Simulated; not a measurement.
# Bands by layer and vacuum level of the (311) face of bcc Rb (18-atom slab), part 2 of 3

How far below the vacuum do the levels of the (311) face of bcc Rb (18-atom slab) lie, and where along the normal do they sit?

DFT, PBE, plane-wave PAW, default files, scalar-relativistic.

So far. Step 2 (The crystal that the slab is cut from): At the Fermi level the DOS is 0.90 states/eV a cell, and on the broadened curves Rb 5s holds 91 % of the total there.

### 4. Bands by layer

The main run: bands along the zone's path, each state's share in the top and middle regions, the DOS and the planar potential.

The input, input.yaml:

```yaml
crystal:
  lattice:
    - [7.9266670171, 0.0, 0.0]
    - [-11.8900005257, 13.1448901669, 0.0]
    - [0.0, 0.0, 28.364754234]
  atoms:
    - { symbol: Rb, position: [0.2809377337, 0.8539584891, 0.753865676] }
    - { symbol: Rb, position: [0.7121605925, 0.4747737282, 0.7279580206] }
    - { symbol: Rb, position: [0.1329104798, 0.0886069864, 0.6996569808] }
    - { symbol: Rb, position: [0.5689647792, 0.712643186, 0.6710160506] }
    - { symbol: Rb, position: [0.0076176081, 0.3384117387, 0.6428068233] }
    - { symbol: Rb, position: [0.4782964284, 0.9855309522, 0.6007753872] }
    - { symbol: Rb, position: [0.9318181817, 0.6212121211, 0.574474957] }
    - { symbol: Rb, position: [0.3863636365, 0.2575757576, 0.544684974] }
    - { symbol: Rb, position: [0.8409090912, 0.8939393941, 0.514894991] }
    - { symbol: Rb, position: [0.2954545452, 0.5303030301, 0.485105009] }
    - { symbol: Rb, position: [0.75, 0.1666666666, 0.455315026] }
    - { symbol: Rb, position: [0.2045454547, 0.8030303031, 0.425525043] }
    - { symbol: Rb, position: [0.658067208, 0.4387114719, 0.3992246128] }
    - { symbol: Rb, position: [0.1287460283, 0.0858306854, 0.3571931767] }
    - { symbol: Rb, position: [0.5673988572, 0.7115992381, 0.3289839494] }
    - { symbol: Rb, position: [0.0034531567, 0.3356354377, 0.3003430192] }
    - { symbol: Rb, position: [0.424203044, 0.9494686959, 0.2720419794] }
    - { symbol: Rb, position: [0.8554259027, 0.570283935, 0.246134324] }
kpoints:
  mp_grid: { grid: [6, 6, 1] }
scf:
  occupations: { method: fermi_dirac, width: 0.05 }
  n_extra_bands: 89
hamiltonian:
  xc: pbe
  pseudopotentials: { kind: paw }
output:
  forces: true
  write_potential: true
  volumetric_format: []
  dos:
    projected:
      site_lists:
        layer_1: [0]
        layer_2: [1]
        layer_3: [2]
        middle: [7, 8, 9, 10]
        other_layers: [3, 4, 5, 6, 11, 12, 13, 14, 15, 16, 17]
    de: 0.05
    e_range: [-30, 12]
    method: { smearing: { sigma: 0.15, scheme: gaussian } }
  eigenstates:
    kpoints:
      - [0.5, 0.0, 0.0]
      - [0.45, 0.0, 0.0]
      - [0.4, 0.0, 0.0]
      - [0.35, 0.0, 0.0]
      - [0.3, 0.0, 0.0]
      - [0.25, 0.0, 0.0]
      # [... 26 more points ...]
      - [0.375, -0.375, 0.0]
      - [0.4375, -0.4375, 0.0]
    e_range: [-8.0, 4.0]
    unfold:
      supercell_matrix: [[1, 0, 0], [0, 1, 0], [0, 0, 1]]
      layers:
        axis: 3
        edges: [0.105114, 0.343088, 0.403045, 0.596955, 0.65691, 0.894884]
```

The run is started by

```sh
> dft run input.yaml --threads 4 --pin off --max-ram 14336MiB --backend cpu --events-out ev --progress --plain --runs-dir out
```

Numbers of over 12 decimals in the logs are rounded to 6 here.

The log of the run:

```text
[...]
Crystal: 18 atoms, lattice volume = 2955.470 Å³
Basis set: ecut = 420 eV, 57777 PW (Γ), exchange–correlation on 108×240×384 points (8 copies of the dense FFT grid, shifted against one another)
Bands: 170, of which v1, the nominal top of the filled ones, is band 81 counted from 1 (80 counted from 0)
Symmetry: 4 space group operations
[...]
k-points: 13 of 36
[...]
SCF iter   1: F=—  HF=-58811.216606 eV  |F-HF|=—  |Δ(HF+E_count)|=         —  Δρ=9.97e-4  dr2=1.86e0  ethr=1.77e-3  ⟨swp⟩=11.3  Hψ=14538  notcnv=0  defer=462
[...]
SCF iter   8: F=-58811.093368 eV  HF=-58811.093368 eV  |F-HF|=2.78e-9  |Δ(HF+E_count)|=   5.30e-8  Δρ=4.04e-7  dr2=1.81e-8  ethr=6.17e-11  ⟨swp⟩=27.3  Hψ=22765  notcnv=0
SCF 1 converged in 8 iterations: F = -58811.093368 eV  dr2 = 1.81e-8
[...]
SCF converged after 8 iterations
Free energy (F): -58811.093368 eV
[...]
Internal energy: -58810.946017 eV  (E = F + TS)
E sigma→0 (E₀):  -58811.019693 eV
Entropy (-TS):   -0.147351 eV (-8.186 meV/atom)
Fermi energy:    0.163169 eV
[...]
--- Forces (eV/Å), atoms counted from 1 ---
  atom   1  Rb     0.00000000    -0.00164893    -0.00063781
  atom   2  Rb     0.00000000    -0.00113785    -0.00149973
  atom   3  Rb    -0.00000000     0.00236070     0.00034952
  atom   4  Rb     0.00000000    -0.00102927    -0.00195224
  atom   5  Rb    -0.00000000     0.01131574     0.00148043
  atom   6  Rb     0.00000000    -0.00802055     0.00189877
  atom   7  Rb    -0.00000000     0.00709543     0.01373923
  atom   8  Rb     0.00000000    -0.00055588     0.03441709
  atom   9  Rb    -0.00000000     0.00133640    -0.01238209
  atom  10  Rb     0.00000000    -0.00133640     0.01238209
  atom  11  Rb    -0.00000000     0.00055588    -0.03441709
  atom  12  Rb     0.00000000    -0.00709543    -0.01373923
  atom  13  Rb    -0.00000000     0.00802055    -0.00189877
  atom  14  Rb     0.00000000    -0.01131574    -0.00148043
  atom  15  Rb    -0.00000000     0.00102927     0.00195224
  atom  16  Rb     0.00000000    -0.00236070    -0.00034952
  atom  17  Rb    -0.00000000     0.00113785     0.00149973
  atom  18  Rb    -0.00000000     0.00164893     0.00063781
  max |Σ_I F_I| component: 4.34e-18 eV/Å
--- Band table (eV; the first three rows and the last of 13) ---
  k-point 0: bands = [... 77 lower, -0.3418, -0.3192, -0.0318, 0.1696, 0.2325, 0.6407, 0.7817, 0.8274, ... 85 higher]
  k-point 1: bands = [... 77 lower, -0.3361, -0.1151, -0.0209, 0.0507, 0.4770, 0.5645, 0.6728, 0.7438, ... 85 higher]
  k-point 2: bands = [... 77 lower, -0.3027, 0.0289, 0.0525, 0.3195, 0.4011, 0.5964, 0.7194, 0.7763, ... 85 higher]
  k-point 12: bands = [... 77 lower, -0.2969, -0.2019, -0.1267, 0.0342, 0.0882, 0.1278, 0.2085, 0.3546, ... 85 higher]
```

Elapsed: 11 min, on 4 threads of Arm Neoverse V2, shared host; peak memory 11 GiB; 44 min of CPU time.

Numbers from this step:

```
share of occupied states in no projected shell : 0.0035 of the occupied states in the window
DOS at the Fermi level                         : 17.85 states/eV/cell
```

A(k,E), total over k along the path and E. Zero: Fermi level.

Values in eV⁻¹, 12 rows by 16 columns, each cell a mean:
```
19.6 20.4 21.3 21.6 21.3 21.4 20.1 20.5 21.2 21.1 21.3 21.5 21.3 22.0 21.5 19.6
21.8 21.4 20.2 19.7 20.2 19.2 20.8 21.1 20.5 20.3 19.6 19.7 20.2 19.6 20.3 21.6
15.4 15.2 16.9 18.9 19.4 19.6 16.8 15.9 16.3 16.5 17.7 19.2 19.3 18.6 16.7 15.6
10.6 11.5 11.0  9.5  8.9  9.6 10.3  9.8 10.2 11.3 11.0  9.4  9.0  9.7 10.1 10.4
 7.8  6.5  5.5  5.6  5.8  4.7  6.8  8.2  7.3  5.5  4.8  5.4  5.9  6.1  7.1  7.9
 2.2  2.7  3.1  3.0  2.9  3.4  2.6  2.2  2.5  3.1  3.4  3.1  2.8  2.7  2.5  2.2
 0.5  0.5  0.6  0.7  0.7  0.6  0.5  0.5  0.5  0.5  0.6  0.7  0.7  0.6  0.5  0.5
 0.3  0.3  0.3  0.3  0.3  0.3  0.3  0.3  0.3  0.3  0.3  0.3  0.3  0.3  0.3  0.2
 0.2  0.2  0.2  0.2  0.2  0.2  0.2  0.2  0.2  0.2  0.2  0.2  0.2  0.2  0.2  0.2
 0.1  0.1  0.1  0.1  0.1  0.1  0.1  0.1  0.1  0.1  0.1  0.1  0.1  0.1  0.1  0.1
 0.1  0.1  0.1  0.1  0.1  0.1  0.1  0.1  0.1  0.1  0.1  0.1  0.1  0.1  0.1  0.1
 0.1  0.1  0.1  0.1  0.1  0.1  0.1  0.1  0.1  0.1  0.1  0.1  0.1  0.1  0.1  0.1
```
Columns: k along the path (Å⁻¹) from 0 to 1.90 (not evenly spaced); rows upwards: E (eV) from -7.7 to 3.7.

A(k,E), top over k along the path and E. Zero: Fermi level.

Values in eV⁻¹, 12 rows by 16 columns, each cell a mean:
```
4.92 5.05 5.34 5.62 5.70 5.51 5.09 5.09 5.23 5.28 5.39 5.60 5.70 5.70 5.33 4.94
5.27 5.21 5.06 5.06 5.18 5.08 5.19 5.19 5.10 5.07 5.00 5.09 5.17 5.00 5.07 5.24
4.06 4.11 4.35 4.58 4.65 4.74 4.28 4.08 4.14 4.30 4.51 4.64 4.63 4.44 4.17 4.06
2.56 2.60 2.49 2.19 2.03 2.13 2.45 2.52 2.55 2.54 2.42 2.13 2.06 2.33 2.54 2.56
1.75 1.55 1.32 1.33 1.36 1.18 1.56 1.74 1.55 1.32 1.19 1.30 1.36 1.38 1.52 1.74
0.39 0.48 0.60 0.61 0.60 0.69 0.49 0.41 0.49 0.59 0.66 0.63 0.60 0.57 0.50 0.39
0.10 0.11 0.12 0.13 0.14 0.13 0.11 0.11 0.11 0.12 0.12 0.13 0.14 0.13 0.11 0.10
0.06 0.06 0.06 0.06 0.06 0.06 0.06 0.06 0.06 0.06 0.06 0.06 0.06 0.06 0.06 0.06
0.04 0.04 0.04 0.04 0.04 0.04 0.04 0.04 0.04 0.04 0.04 0.04 0.04 0.04 0.04 0.04
0.03 0.03 0.03 0.03 0.03 0.03 0.03 0.03 0.03 0.03 0.03 0.03 0.03 0.03 0.03 0.03
0.02 0.02 0.02 0.02 0.02 0.02 0.02 0.02 0.02 0.02 0.02 0.02 0.02 0.02 0.02 0.02
0.02 0.02 0.02 0.02 0.02 0.02 0.02 0.02 0.02 0.02 0.02 0.02 0.02 0.02 0.02 0.02
```
Columns: k along the path (Å⁻¹) from 0 to 1.90 (not evenly spaced); rows upwards: E (eV) from -7.7 to 3.7.

A(k,E), middle over k along the path and E. Zero: Fermi level.

Values in eV⁻¹, 12 rows by 16 columns, each cell a mean:
```
4.14 4.79 5.21 5.26 5.05 5.50 4.53 4.37 4.80 5.16 5.38 5.33 4.99 5.15 4.88 4.10
6.18 5.93 5.40 5.16 5.30 4.80 5.68 5.98 5.70 5.47 5.10 5.10 5.32 5.19 5.59 6.13
4.27 4.15 4.82 5.73 5.85 5.92 4.85 4.48 4.67 4.65 5.12 5.77 5.85 5.67 4.87 4.35
3.35 3.81 3.63 3.08 3.02 3.22 3.31 3.02 3.13 3.74 3.71 3.10 3.03 3.07 3.07 3.24
2.56 2.06 1.81 1.84 1.87 1.52 2.22 2.84 2.56 1.83 1.54 1.76 1.90 2.05 2.53 2.64
0.90 1.08 1.16 1.07 0.99 1.21 1.00 0.84 0.92 1.16 1.22 1.11 0.96 0.95 0.90 0.87
0.15 0.16 0.19 0.24 0.27 0.24 0.17 0.16 0.17 0.19 0.20 0.25 0.27 0.23 0.18 0.15
0.08 0.08 0.08 0.08 0.09 0.08 0.08 0.08 0.08 0.08 0.08 0.08 0.09 0.08 0.08 0.08
0.05 0.05 0.05 0.05 0.05 0.05 0.05 0.05 0.05 0.05 0.05 0.05 0.05 0.05 0.05 0.05
0.03 0.03 0.04 0.04 0.04 0.04 0.03 0.03 0.03 0.04 0.04 0.04 0.04 0.04 0.04 0.03
0.03 0.03 0.03 0.03 0.03 0.03 0.03 0.03 0.03 0.03 0.03 0.03 0.03 0.03 0.03 0.03
0.02 0.02 0.02 0.02 0.02 0.02 0.02 0.02 0.02 0.02 0.02 0.02 0.02 0.02 0.02 0.02
```
Columns: k along the path (Å⁻¹) from 0 to 1.90 (not evenly spaced); rows upwards: E (eV) from -7.7 to 3.7.

Peaks of A(k,E) at the labelled points: for each region the eleven nearest the zero at most, each over 6 % of that point's highest, and the highest may be left out; weight and spread sum the levels within three half widths or 0.3 eV, so near peaks share levels. Peaks of the spectral function, the first 40 of 97 rows:

| point | weight on | E (eV) | A (1/eV) | weight near the peak | rms spread of levels (eV) |
| --- | --- | --- | --- | --- | --- |
| (½,0) | total | -0.62 | 8.674 | 10 | 0.316 |
| (½,0) | total | -0.26 | 9.783 | 13 | 0.374 |
| (½,0) | total | 0.24 | 11.99 | 12 | 0.333 |
| (½,0) | total | 1.52 | 17.07 | 21 | 0.355 |
| (½,0) | total | 2.56 | 26.12 | 31 | 0.313 |
| (½,0) | top | -0.66 | 1.767 | 2.134 | 0.289 |
| (½,0) | top | -0.26 | 2.505 | 2.971 | 0.364 |
| (½,0) | top | 0.24 | 2.718 | 2.998 | 0.354 |
| (½,0) | top | 1.06 | 3.848 | 4.507 | 0.313 |
| (½,0) | top | 1.56 | 4.561 | 5.713 | 0.356 |
| (½,0) | top | 2 | 4.763 | 6.719 | 0.379 |
| (½,0) | top | 2.52 | 6.036 | 7.438 | 0.336 |
| (½,0) | middle | -1.06 | 2.388 | 2.465 | 0.229 |
| (½,0) | middle | -0.6 | 3.058 | 3.439 | 0.329 |
| (½,0) | middle | -0.24 | 2.825 | 4.42 | 0.375 |
| (½,0) | middle | 0.24 | 4.323 | 3.669 | 0.282 |
| (½,0) | middle | 1.28 | 4.779 | 5.114 | 0.299 |
| (½,0) | middle | 2.5 | 7.644 | 8.576 | 0.284 |
| Γ | total | -1.82 | 2.604 | 2 | 0.193 |
| Γ | total | -1.46 | 3.049 | 3 | 0.38 |
| Γ | total | -0.84 | 6.462 | 5 | 0.185 |
| Γ | total | -0.5 | 6.245 | 8 | 0.365 |
| Γ | total | 0.04 | 6.617 | 7 | 0.404 |
| Γ | total | 1.4 | 20.82 | 24 | 0.297 |
| Γ | total | 2.12 | 20.82 | 25 | 0.33 |
| Γ | total | 2.48 | 20.85 | 24 | 0.316 |
| Γ | total | 3.46 | 24.52 | 28 | 0.292 |
| Γ | top | -1.46 | 0.749 | 0.703 | 0.344 |
| Γ | top | -0.86 | 1.261 | 1.072 | 0.201 |
| Γ | top | -0.48 | 1.55 | 1.954 | 0.366 |
| Γ | top | 0.02 | 1.79 | 1.935 | 0.391 |
| Γ | top | 2.08 | 5.582 | 6.66 | 0.336 |
| Γ | top | 2.68 | 5.133 | 6.468 | 0.356 |
| Γ | top | 3.46 | 6.46 | 7.581 | 0.292 |
| Γ | middle | -1.84 | 1.129 | 0.678 | 0.152 |
| Γ | middle | -0.84 | 2.642 | 1.728 | 0.142 |
| Γ | middle | 0.04 | 2.057 | 1.8 | 0.381 |
| Γ | middle | 1.38 | 6.655 | 7.269 | 0.297 |
| Γ | middle | 2.46 | 5.944 | 5.978 | 0.281 |
| Γ | middle | 3.44 | 6.109 | 6.38 | 0.275 |

The DOS has structure finer than the step of the table below, so its rows give means over 1 eV, whole bins alone (the curve runs from -30.0 to 3.92 eV). Peaks (eV: height): total -29.0: 89.3, -13.1: 258; Rb 4p -13.1: 257; Rb 5s 0.1: 16.6; Rb 4s -29.0: 89.0.

* holds the states left over by the projection beside any projected weight of its own. The DOS by E, zero at the Fermi level; means over each step; values in states/eV/cell:

| E (eV) | total | Rb 4p | Rb 5s | Rb 5p* | Rb 4s |
| --- | --- | --- | --- | --- | --- |
| -29 | 35.9 | 4.6e-4 | 0.122 | 0 | 35.8 |
| -28 | 0.0108 | 0 | 4.6e-5 | 0 | 0.0107 |
| -27 | 0 | 0 | 0 | 0 | 0 |
| -26 | 0 | 0 | 0 | 0 | 0 |
| -25 | 0 | 0 | 0 | 0 | 0 |
| -24 | 0 | 0 | 0 | 0 | 0 |
| -23 | 0 | 0 | 0 | 0 | 0 |
| -22 | 0 | 0 | 0 | 0 | 0 |
| -21 | 0 | 0 | 0 | 0 | 0 |
| -20 | 0 | 0 | 0 | 0 | 0 |
| -19 | 0 | 0 | 0 | 0 | 0 |
| -18 | 0 | 0 | 0 | 0 | 0 |
| -17 | 0 | 0 | 0 | 0 | 0 |
| -16 | 0 | 0 | 0 | 0 | 0 |
| -15 | 0 | 0 | 0 | 0 | 0 |
| -14 | 1.35 | 1.34 | 0.00250 | 0 | 0 |
| -13 | 107 | 106 | 0.258 | 0 | 0 |
| -12 | 0.00271 | 0.00271 | 0 | 0 | 0 |
| -11 | 0 | 0 | 0 | 0 | 0 |
| -10 | 0 | 0 | 0 | 0 | 0 |
| -9 | 0 | 0 | 0 | 0 | 0 |
| -8 | 0 | 0 | 0 | 0 | 0 |
| -7 | 0 | 0 | 0 | 0 | 0 |
| -6 | 0 | 0 | 0 | 0 | 0 |
| -5 | 0 | 0 | 0 | 0 | 0 |
| -4 | 0 | 0 | 0 | 0 | 0 |
| -3 | 0 | 0 | 0 | 0 | 0 |
| -2 | 1.42 | 0 | 1.40 | 0.0136 | 0 |
| -1 | 9.21 | 0 | 8.98 | 0.233 | 0 |
| 0 | 16.9 | 0 | 14.8 | 2.10 | 0 |
| 1 | 31.0 | 0 | 6.31 | 24.7 | 0 |
| 2 | 41.8 | 0 | 1.49 | 40.3 | 0 |
| 3 | 46.9 | 0 | 0.986 | 45.9 | 0 |

This run's widths, added to any smearing of the DOS itself: Gaussian 0.45 eV, Lorentzian 0.1 eV plus 0.08 an eV of depth. The intensity by binding energy, zero at the Fermi level; values in % of the maximum within 13 eV:

| binding energy (eV) | 21.2 eV | 60 eV | 100 eV | 1486.7 eV | 5950 eV |
| --- | --- | --- | --- | --- | --- |
| 0 | 66.5 | 3.55 | 6.38 | 1.37 | 2.90 |
| 2 | 9.29 | 0.878 | 1.43 | 0.559 | 0.904 |
| 4 | 0.365 | 0.599 | 0.754 | 0.540 | 0.633 |
| 6 | 0.130 | 0.913 | 1.08 | 0.850 | 0.951 |
| 8 | 0.0671 | 1.67 | 1.86 | 1.59 | 1.70 |
| 10 | 0.0408 | 4.22 | 4.44 | 4.13 | 4.27 |
| 12 | - | 27.2 | 27.6 | 28.2 | 28.4 |
| 14 | - | 43.7 | 42.7 | 38.2 | 37.8 |
| 16 | - | 5.33 | 5.74 | 4.81 | 5.08 |
| 18 | - | 2.21 | 2.91 | 1.93 | 2.36 |
| 20 | - | 1.57 | 2.64 | 1.28 | 1.93 |
| 22 | - | 1.65 | 3.41 | 1.25 | 2.31 |
| 24 | - | 2.49 | 5.86 | 1.76 | 3.81 |
| 26 | - | 5.63 | 14.1 | 3.88 | 9.10 |
| 28 | - | 22.7 | 58.4 | 15.6 | 37.7 |

Maxima picked by a test of local sharpness, so broad peaks and shoulders can be missing; peaks within 0.45 eV of a curve's cut are left out. Valence peaks, by row:

| photon energy (eV) | binding energy (eV) | height (% of the maximum within 13 eV) | main shell | its share (%) |
| --- | --- | --- | --- | --- |
| 21.2 | 0.3 | 100 | Rb 5s | 82.03 |
| 60 | 29.05 | 37.9 | Rb 4s | 99.54 |
| 60 | 13.15 | 106.8 | Rb 4p | 99.74 |
| 60 | 0.35 | 5.442 | Rb 5s | 93.24 |
| 100 | 29.05 | 96.91 | Rb 4s | 99.81 |
| 100 | 13.15 | 105.9 | Rb 4p | 99.36 |
| 100 | 0.35 | 9.858 | Rb 5s | 94.59 |
| 1487 | 29 | 24.99 | Rb 4s | 99.36 |
| 1487 | 13.1 | 103.4 | Rb 4p | 99.84 |
| 5950 | 29 | 60.36 | Rb 4s | 99.73 |
| 5950 | 13.1 | 103 | Rb 4p | 99.61 |
| 5950 | 0.35 | 4.407 | Rb 5s | 91.1 |

From the Fermi level. The planar mean, electrostatic potential by z:

z (Å), planar mean, electrostatic potential (eV) and a bar from the least value:
```
        0       2.15 ##############################
        1       2.15 ##############################
        2       2.15 ##############################
        3       2.14 ##############################
        4       2.12 ##############################
        5       2.00 #############################
        6       1.45 #########################
        7      -1.29 ####
        8      -1.82 
        9      -1.68 #
       10      -1.38 ###
       11      -0.75 ########
       12      -1.68 #
       13      -1.58 ##
       14      -1.53 ##
       15      -1.53 ##
       16      -1.57 ##
       17      -1.42 ###
       18      -0.90 #######
       19      -1.63 #
       20      -1.80 
       21      -1.79 
       22       0.74 ###################
       23       1.89 ############################
       24       2.09 ##############################
       25       2.14 ##############################
       26       2.15 ##############################
       27       2.15 ##############################
       28       2.15 ##############################
```

Window up to 3.9 eV. Shell moments, by row:

| element | shell | occupied states an atom | centre of occupied part (eV) | rms width of occupied part (eV) | centre up to the window's top (eV) | rms width up to the window's top (eV) |
| --- | --- | --- | --- | --- | --- | --- |
| Rb | 4s | 1.993 | -29 | 0.1639 | -29 | 0.1639 |
| Rb | 5s | 0.98 | -1.092 | 2.81 | -0.146 | 2.303 |
| Rb | 4p | 5.985 | -13.09 | 0.167 | -13.09 | 0.167 |
| Rb | 5p* | 0.04191 | -0.419 | 0.3881 | 2.467 | 0.9682 |

Broadened DOS, unweighted empty DOS against E, zero at the Fermi level; read off at these points:

E (eV), broadened DOS, unweighted empty DOS (states/eV/cell) and a bar:
```
    -0.93        0.0 
    -0.82        0.0 
    -0.62        0.0 
    -0.53        0.1 
    -0.33        1.2 #
    -0.23        2.7 ##
    -0.03        8.5 #####
     0.07       12.1 ########
     0.28       17.4 ###########
     0.38       18.9 ############
     0.47       20.1 #############
     0.68       23.2 ###############
     0.78       25.4 ################
     0.97       30.8 ###################
     1.07       33.4 #####################
     1.27       37.5 ########################
     1.38       38.7 ########################
     1.57       39.8 #########################
     1.68       40.0 #########################
     1.88       40.3 #########################
     1.98       40.6 ##########################
     2.08       41.3 ##########################
     2.27       43.8 ############################
     2.38       45.1 ############################
     2.58       46.4 #############################
     2.67       46.5 #############################
     2.88       46.5 #############################
     2.98       46.6 #############################
     3.17       47.3 ##############################
     3.27       47.7 ##############################
```

The spectra weight each projected shell by its atomic cross section (Dirac–Hartree–Slater) and angular factor, for linear light with the analyser at 0° from the polarisation. Broadening, on top of any smearing of the DOS itself: a Gaussian of 0.45 eV and a Lorentzian of 0.1 eV plus 0.08 times the binding energy (full widths), Fermi edge at 20 K. Each atom is damped by exp[−depth/(λ cos θ)], θ = 30° from the normal, λ from the universal curve. Curves are cut 10 eV under the photon energy, above any shell that the free atom's threshold puts out of reach, or at the lower edge of the window: 11.2 eV at 21.2 eV, 30 eV at 60 eV, 30 eV at 100 eV, 30 eV at 1486.7 eV and 30 eV at 5950 eV. A star in tables and legends marks shells that hold the states left over by the projection (0.4 % of the filled ones), a stand-in for orbitals that the files don't project on. Dipole terms alone, which is rough above 3 keV; no background, satellites or final-state effects.

Share of each shell in the spectrum's area (%), by photon energy:

| shell | 21.2 eV | 60 eV | 100 eV | 1486.7 eV | 5950 eV |
| --- | --- | --- | --- | --- | --- |
| Rb 4s | 0.0 | 31.2 | 53.5 | 24.3 | 43.6 |
| Rb 5s | 86.6 | 2.2 | 2.8 | 0.9 | 1.6 |
| Rb 4p | 0.0 | 66.5 | 43.7 | 74.8 | 54.8 |
| Rb 5p* | 13.4 | 0.0 | 0.0 | 0.0 | 0.0 |

Regions along c: top from 18.6 to 25.4 Å, middle from 11.4 to 16.9 Å.

The largest force component on a free atom is 0.011 eV/Å, so the atoms are at rest for these settings too. At the Fermi level the DOS is 17.85 states/eV a cell, and on the broadened curves Rb 5s holds 90 % of the total there.

[end of part 2 of 3]

[Logs are printed without paths, hosts, clocks, repeated set-up lines and the standing remarks that a program may print on its own settings, such as how far it seeks lower states.]

[Hosts, paths, dates, database ids (printed as entryN), source tags and the programs' standing remarks are cut or masked in the printed files.]

[Maps of the electrostatic potential energy from the program leave out the sawtooth potential of an applied field or a dipole correction, so their vacuum need not be flat; work functions include it.]
